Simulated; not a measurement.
# Heat carried by phonons in Ge (Germanium, Fd-3m), part 2 of 3

How well does the lattice of Germanium conduct heat?

DFT LDA, scalar-relativistic, plane waves, PAW; PAW set soft_1.

So far. Step 2 (Probe on a coarse mesh): The start is under -1.2 GPa at this level and looks like a metal on this mesh. Step 4 (Tight relaxation): The residual pressure is 0.0082 GPa, small enough for phonons. The relaxed cell has a = 5.621 Å (conventional setting).

### 6. Third-order constants on small settings

A small supercell and a short cutoff cost little, and show how far such settings carry.

Input file input.yaml:

```yaml
crystal:
  lattice:
    - [0.0, 2.8107113901, 2.8107113901]
    - [2.8107113901, 0.0, 2.8107113901]
    - [2.8107113901, 2.8107113901, 0.0]
  atoms:
    - { symbol: Ge, position: [0.0, 0.0, 0.0] }
    - { symbol: Ge, position: [0.25, 0.25, 0.25] }
kpoints:
  mp_grid: { grid: [12, 12, 12] }
hamiltonian:
  xc: lda
  pseudopotentials: { kind: paw, paw: { folder: soft_1 }, xc_functional: pbe }
scf:
  occupations: { method: methfessel_paxton, width: 0.2 }
  lower_state_search: "off"
output:
  eigenvalues: true
phonons:
  method: fd
  qmesh: [4, 4, 4]
  temperatures: { t_max: 1000, t_step: 50 }
  qpath:
    path:
      - [[0.0, 0.0, 0.0], [0.5, 0.0, 0.5], [0.5, 0.25, 0.75], [0.375, 0.375, 0.75], [0.0, 0.0, 0.0], [0.5, 0.5, 0.5], [0.625, 0.25, 0.625], [0.5, 0.25, 0.75], [0.5, 0.5, 0.5], [0.375, 0.375, 0.75]]
      - [[0.625, 0.25, 0.625], [0.5, 0.0, 0.5]]
    npoints: 10
  third_order: { supercell: [2, 2, 2], pair_cutoff: 2.584 }
  lattice_thermal_conductivity:
    qmesh: [11, 11, 11]
    temperatures: [50.0, 100.0, 150.0, 200.0, 300.0, 400.0, 500.0, 600.0, 800.0, 1000.0]
    isotope_mass_variance: [{ species: Ge, variance: 0.0005867 }]
  dielectric: false
```

Command:

```sh
$ dft run input.yaml --threads 18 --pin off --max-ram 92160MiB --backend cuda --events-out ev --progress --plain --runs-dir out
```

Numbers of over 12 decimals in the logs are rounded to 6 here.

Output:

```text
[...]
Crystal: 8 atoms, lattice volume = 177.639 Å³
Basis set: ecut = 420 eV, 3487 PW (Γ), FFT grids on a1, a2, −a1+2a2+a3
Bands: 72, of which v1, the nominal top of the filled ones, is band 56 counted from 1 (55 counted from 0)
Symmetry: 16 space group operations
k-points: 121 of 432
[...]
SCF iter   1: F=—  HF=-33725.813798 eV  |F-HF|=—  |Δ(HF+E_count)|=         —  Δρ=5.64e-8  dr2=2.60e-12  ethr=1.00e-12  ⟨swp⟩=3.0  Hψ=22292  notcnv=0
[...]
SCF iter   2: F=-33725.813798 eV  HF=-33725.813798 eV  |F-HF|=7.28e-12  |Δ(HF+E_count)|=  7.28e-12  S|Δr|=    0.00e0  Δρ=3.09e-8  dr2=8.58e-13  ethr=1.00e-12  ⟨swp⟩=2.2  Hψ=16071  notcnv=0
SCF 1 converged in 2 iterations: F = -33725.813798 eV  dr2 = 8.58e-13
[...]
Symmetry: 2 space group operations
k-points: 121 of 432 (time reversal used)
[...]
SCF iter   2: F=—  HF=-33725.813761 eV  |F-HF|=—  |Δ(HF+E_count)|=   8.05e-7  S|Δr|=    0.00e0  Δρ=4.63e-5  dr2=2.40e-6  ethr=5.14e-9  ⟨swp⟩=1.0  Hψ=8045  notcnv=0  defer=120
[...]
SCF iter  10: F=-33725.813760 eV  HF=-33725.813760 eV  |F-HF|=0.00e0  |Δ(HF+E_count)|=  7.28e-12  S|Δr|=    0.00e0  Δρ=2.02e-8  dr2=1.93e-12  ethr=1.00e-12  ⟨swp⟩=5.0  Hψ=31036  notcnv=0
SCF 2 converged in 10 iterations: F = -33725.813760 eV  dr2 = 1.93e-12
[...]
SCF iter   4: F=-33725.813760 eV  HF=-33725.813760 eV  |F-HF|=0.00e0  |Δ(HF+E_count)|=  1.46e-11  S|Δr|=    0.00e0  Δρ=2.45e-8  dr2=1.74e-12  ethr=1.00e-12  ⟨swp⟩=4.7  Hψ=29959  notcnv=0
SCF 3 converged in 4 iterations: F = -33725.813760 eV  dr2 = 1.74e-12
[...]
SCF iter   8: F=—  HF=-33725.813764 eV  |F-HF|=—  |Δ(HF+E_count)|=  2.18e-11  S|Δr|=    0.00e0  Δρ=1.55e-7  dr2=7.05e-11  ethr=1.00e-12  ⟨swp⟩=2.0  Hψ=22908  notcnv=0  defer=217
[...]
SCF 36 converged in 10 iterations: F = -67451.617721 eV  dr2 = 3.78e-10
concurrent solve slots: 17 of 18 are kept, ahead of what memory takes: no pass of the eigensolver takes more rounds on 17
[...]
SCF iter   1: F=—  HF=-67451.616583 eV  |F-HF|=—  |Δ(HF+E_count)|=         —  Δρ=1.03e-3  dr2=1.93e-3  ethr=1.49e-6  ⟨swp⟩=2.1  Hψ=41768  notcnv=0  defer=1091
[...]
SCF 37 converged in 10 iterations: F = -67451.616503 eV  dr2 = 5.66e-10
SCF converged after 2 iterations
[...]
supercell 3 (4 cells, vectors [1, 0, 0], [0, 1, -1], [0, 0, 4] in multiples of the cell's): 1 displaced member by 0.0025 Å; free energy -33725.813798 eV; taken off its force constants: by the sum rule 4.8e-5, by the symmetrisation 1.4e-5 eV/Å²; Γ matrix within 6.8e-5 eV/Å² of supercell 1's
  symmetry images taken by strict's conditions (phonons.symmetry_images: auto; settled by no image being taken that strict refuses)
[...]
q = [0.0000, 0.0000, 0.0000] (star 1, supercell 1; hermiticity 1.47e-16, symmetrization 6.47e-7): -0.00 -0.00 0.00 287.86 287.86 287.86
[...]
joined force constants: q→R imaginary residual 2.11e-18
  density of states and harmonic sums: on the 20×20×20 q-mesh, interpolated from the force constants of a 4×4×4 supercell (no non-analytic term)
  largest difference from the sums on the solved wave vectors: F 1.09e-2 eV, S 1.49e-5 and C_V 4.01e-6 eV/K
  zero-point energy: 0.069866 eV/cell   skipped modes (ω ≤ 0): 3   left out of the sums: 6.25e-5 of the cell's modes: C_V's classical limit lies that fraction below 3 k_B per atom; for a crystal, a wire or a layer, F and S can be off by more, and a phonons.interpolated_qmesh denser along its periods is the remedy for the sampling
--- Third-order force constants: 18 member SCFs in a 2×2×2 supercell (pair cutoff 2.584 Å, amplitude 0.03 Å, SCF threshold 1.00e-9 eV, Σ member SCF iterations 180) ---
[...]
26 force-constant blocks with the first atom in the home cell, fitted with 5 parameters over 2 symmetry orbits; no atom triplet left out
  sum-rule residual: 8.181e-1 → 2.089e-14 eV/Å³; symmetrization residual: 1.385e-2 eV/Å³; largest sum-rule correction relative to its orbit: 2.433e-2, on the orbit of the block of home site 0 with site 0 of cell (0, 0, 0) and site 0 of cell (0, 0, 0), whose norm before the correction was 6.732e1 eV/Å³
--- Lattice thermal conductivity: 11×11×11 mesh (56 irreducible points), tetrahedron method ---
  three-phonon and isotope scattering only; four-phonon, boundary and, in a metal, phonon-electron scattering are left out
  each conductivity is what the modes' populations carry and what the coherences between them add
  conductivity (a third of the tensor's trace), W/(m K), in the relaxation-time approximation and from the full solution:
       T (K)   relaxation time   full solution  iterations             ending  least Ritz value
       50.00          206.2395        200.6268           6          converged          7.761e-1
      100.00          104.4802        102.4247           6          converged          7.101e-1
      150.00           67.6838         67.1225           7          converged          6.977e-1
      200.00           50.6715         50.6498           7          converged          6.910e-1
      300.00           34.2749         34.5744           7          converged          6.823e-1
      400.00           26.1057         26.4672           7          converged          6.765e-1
      500.00           21.1475         21.5098           7          converged          6.723e-1
      600.00           17.7995         18.1454           7          converged          6.692e-1
      800.00           13.5485         13.8531           7          converged          6.648e-1
     1000.00           10.9546         11.2218           7          converged          6.618e-1
```

Wall time 50 s (1 × NVIDIA GB200 with 18 threads of Arm Neoverse V2, shared host); peak memory 2.5 GiB; 6.7 min of CPU time.

This step gave:

| Item | Value |
| --- | --- |
| Γ frequencies | 0, 0, 0, 287.9, 287.9, 287.9 cm⁻¹ (negative: imaginary) |
| lowest frequency on the path | 0 cm⁻¹ |
| zero-point energy | 0.06987 eV/cell |
| point group | m-3m |
| highest frequency | 289.6 cm⁻¹ |
| Debye temperature from the second moment | 383 K |
| κ at 300 K (relaxation time) | 34.27 W/m/K |
| κ at 300 K (full solution) | 34.57 W/m/K |
| dipole term | none |
| mean free path at half of κ | 142 nm |
| share of κ above the three lowest branches | 0.065 |
| third-order blocks | 26 |
| periodic aliases dropped | 0 |
| largest relative sum-rule correction | 0.02433 |
| displaced cells, third order | 18 |

W/m/K. Kappa, by row:

| T (K) | RTA xx | RTA yy | RTA zz | full xx | full yy | full zz | coherence part xx | coherence part yy | coherence part zz | ending | iterations | least Ritz value |
| --- | --- | --- | --- | --- | --- | --- | --- | --- | --- | --- | --- | --- |
| 50 | 206.2 | 206.2 | 206.2 | 200.6 | 200.6 | 200.6 | 0.008414 | 0.008414 | 0.008414 | converged | 6 | 0.776 |
| 100 | 104.5 | 104.5 | 104.5 | 102.4 | 102.4 | 102.4 | 0.05934 | 0.05934 | 0.05934 | converged | 6 | 0.71 |
| 150 | 67.68 | 67.68 | 67.68 | 67.12 | 67.12 | 67.12 | 0.09948 | 0.09948 | 0.09948 | converged | 7 | 0.698 |
| 200 | 50.67 | 50.67 | 50.67 | 50.65 | 50.65 | 50.65 | 0.1219 | 0.1219 | 0.1219 | converged | 7 | 0.691 |
| 300 | 34.27 | 34.27 | 34.27 | 34.57 | 34.57 | 34.57 | 0.1403 | 0.1403 | 0.1403 | converged | 7 | 0.682 |
| 400 | 26.11 | 26.11 | 26.11 | 26.47 | 26.47 | 26.47 | 0.1446 | 0.1446 | 0.1446 | converged | 7 | 0.677 |
| 500 | 21.15 | 21.15 | 21.15 | 21.51 | 21.51 | 21.51 | 0.1443 | 0.1443 | 0.1443 | converged | 7 | 0.672 |
| 600 | 17.8 | 17.8 | 17.8 | 18.15 | 18.15 | 18.15 | 0.1427 | 0.1427 | 0.1427 | converged | 7 | 0.669 |
| 800 | 13.55 | 13.55 | 13.55 | 13.85 | 13.85 | 13.85 | 0.1393 | 0.1393 | 0.1393 | converged | 7 | 0.665 |
| 1000 | 10.95 | 10.95 | 10.95 | 11.22 | 11.22 | 11.22 | 0.137 | 0.137 | 0.137 | converged | 7 | 0.662 |

This rung gives 34.3 W/(m K) at 300 K by relaxation time, but with 16 atoms, 1 neighbour distance inside the cutoff and a 11×11×11 mesh it is a test, not the conductivity of the crystal.

(Continued in part 3 of 3.)

[Logs are printed without paths, hosts, clocks, repeated set-up lines and the standing remarks that a program may print on its own settings, such as how far it seeks lower states.]

[Hosts, paths, dates, database ids (printed as entryN), source tags and the programs' standing remarks are cut or masked in the printed files.]

[A step with changed settings may run another functional than the one named; its input shows which.]

[Pressures of single members of a volume series are the stress at the run's cutoff; with an incomplete basis they can lie off −dE/dV of the same runs, and they are not shown converged.]
